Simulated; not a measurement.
An input for the program (PPbS3 (P2_1/c)):

```yaml
crystal:
  lattice:
    - [6.7201288317, 0.0, 0.0]
    - [0.0, 7.54168117, 0.0]
    - [-6.4445218151, 0.0, 9.405765524]
  atoms:
    - { symbol: P, position: [0.37214592, 0.39146235, 0.93454498] }
    - { symbol: P, position: [0.37214592, 0.10853765, 0.43454498] }
    - { symbol: P, position: [0.62785408, 0.60853765, 0.06545502] }
    - { symbol: P, position: [0.62785408, 0.89146235, 0.56545502] }
    - { symbol: Pb, position: [0.28345885, 0.87921129, 0.74889523] }
    - { symbol: Pb, position: [0.71654115, 0.37921129, 0.75110477] }
    - { symbol: Pb, position: [0.71654115, 0.12078871, 0.25110477] }
    - { symbol: Pb, position: [0.28345885, 0.62078871, 0.24889523] }
    - { symbol: S, position: [0.77680233, 0.80977658, 0.46243223] }
    - { symbol: S, position: [0.41051231, 0.79992893, 0.05934958] }
    - { symbol: S, position: [0.41051231, 0.70007107, 0.55934958] }
    - { symbol: S, position: [0.22319767, 0.30977658, 0.03756777] }
    - { symbol: S, position: [0.1348319, 0.49586517, 0.74069272] }
    - { symbol: S, position: [0.1348319, 0.00413483, 0.24069272] }
    - { symbol: S, position: [0.58948769, 0.20007107, 0.94065042] }
    - { symbol: S, position: [0.22319767, 0.19022342, 0.53756777] }
    - { symbol: S, position: [0.8651681, 0.50413483, 0.25930728] }
    - { symbol: S, position: [0.58948769, 0.29992893, 0.44065042] }
    - { symbol: S, position: [0.8651681, 0.99586517, 0.75930728] }
    - { symbol: S, position: [0.77680233, 0.69022342, 0.96243223] }
kpoints:
  mp_grid: { grid: [2, 2, 2] }
hamiltonian:
  xc: lda
scf:
  occupations: { method: fixed }
gw:
  n_empty_bands: 924
  ecut_chi: 90.0
  qp_bands: [v4, c4]
  qp_kpoints: band_edges
  screening: { model: contour_deformation }
```

```sh
dft run input.yaml --threads 24 --pin off --max-ram 82944MiB --backend cuda --events-out ev --progress --plain --runs-dir out --devices 1 --max-vram 78GiB
```

**Question.** How long will it take on 1 × NVIDIA GB200 (shared by 2 runs) with 24 threads of Arm Neoverse V2, shared host, and how much memory?

It took 16 s; on shared hardware allow 8 s to 32 s. Peak host memory was 3.7 GiB. The sizes that set the cost: 9317 plane waves a state, 8 irreducible k points, 998 bands summed, 927 plane waves in the screening and 7 SCF cycles.

The screening grows as filled bands × empty bands × pairs of k points, times the square of the screening basis for the matrix.

[Paths, hosts, dates, memory and timing lines, banners, echoed tables and standing remarks are left out of the program output.]

[Logs are printed without paths, hosts, clocks, repeated set-up lines and the standing remarks that a program may print on its own settings, such as how far it seeks lower states.]

[Runs of the session that timed out or met a known fault of the program may be left out.]

[Cells called generated may have been cut or substituted from an entry of the Crystallography Open Database or the Materials Project.]

[Hosts, paths, dates, database ids (printed as entryN), source tags and the programs' standing remarks are cut or masked in the printed files.]
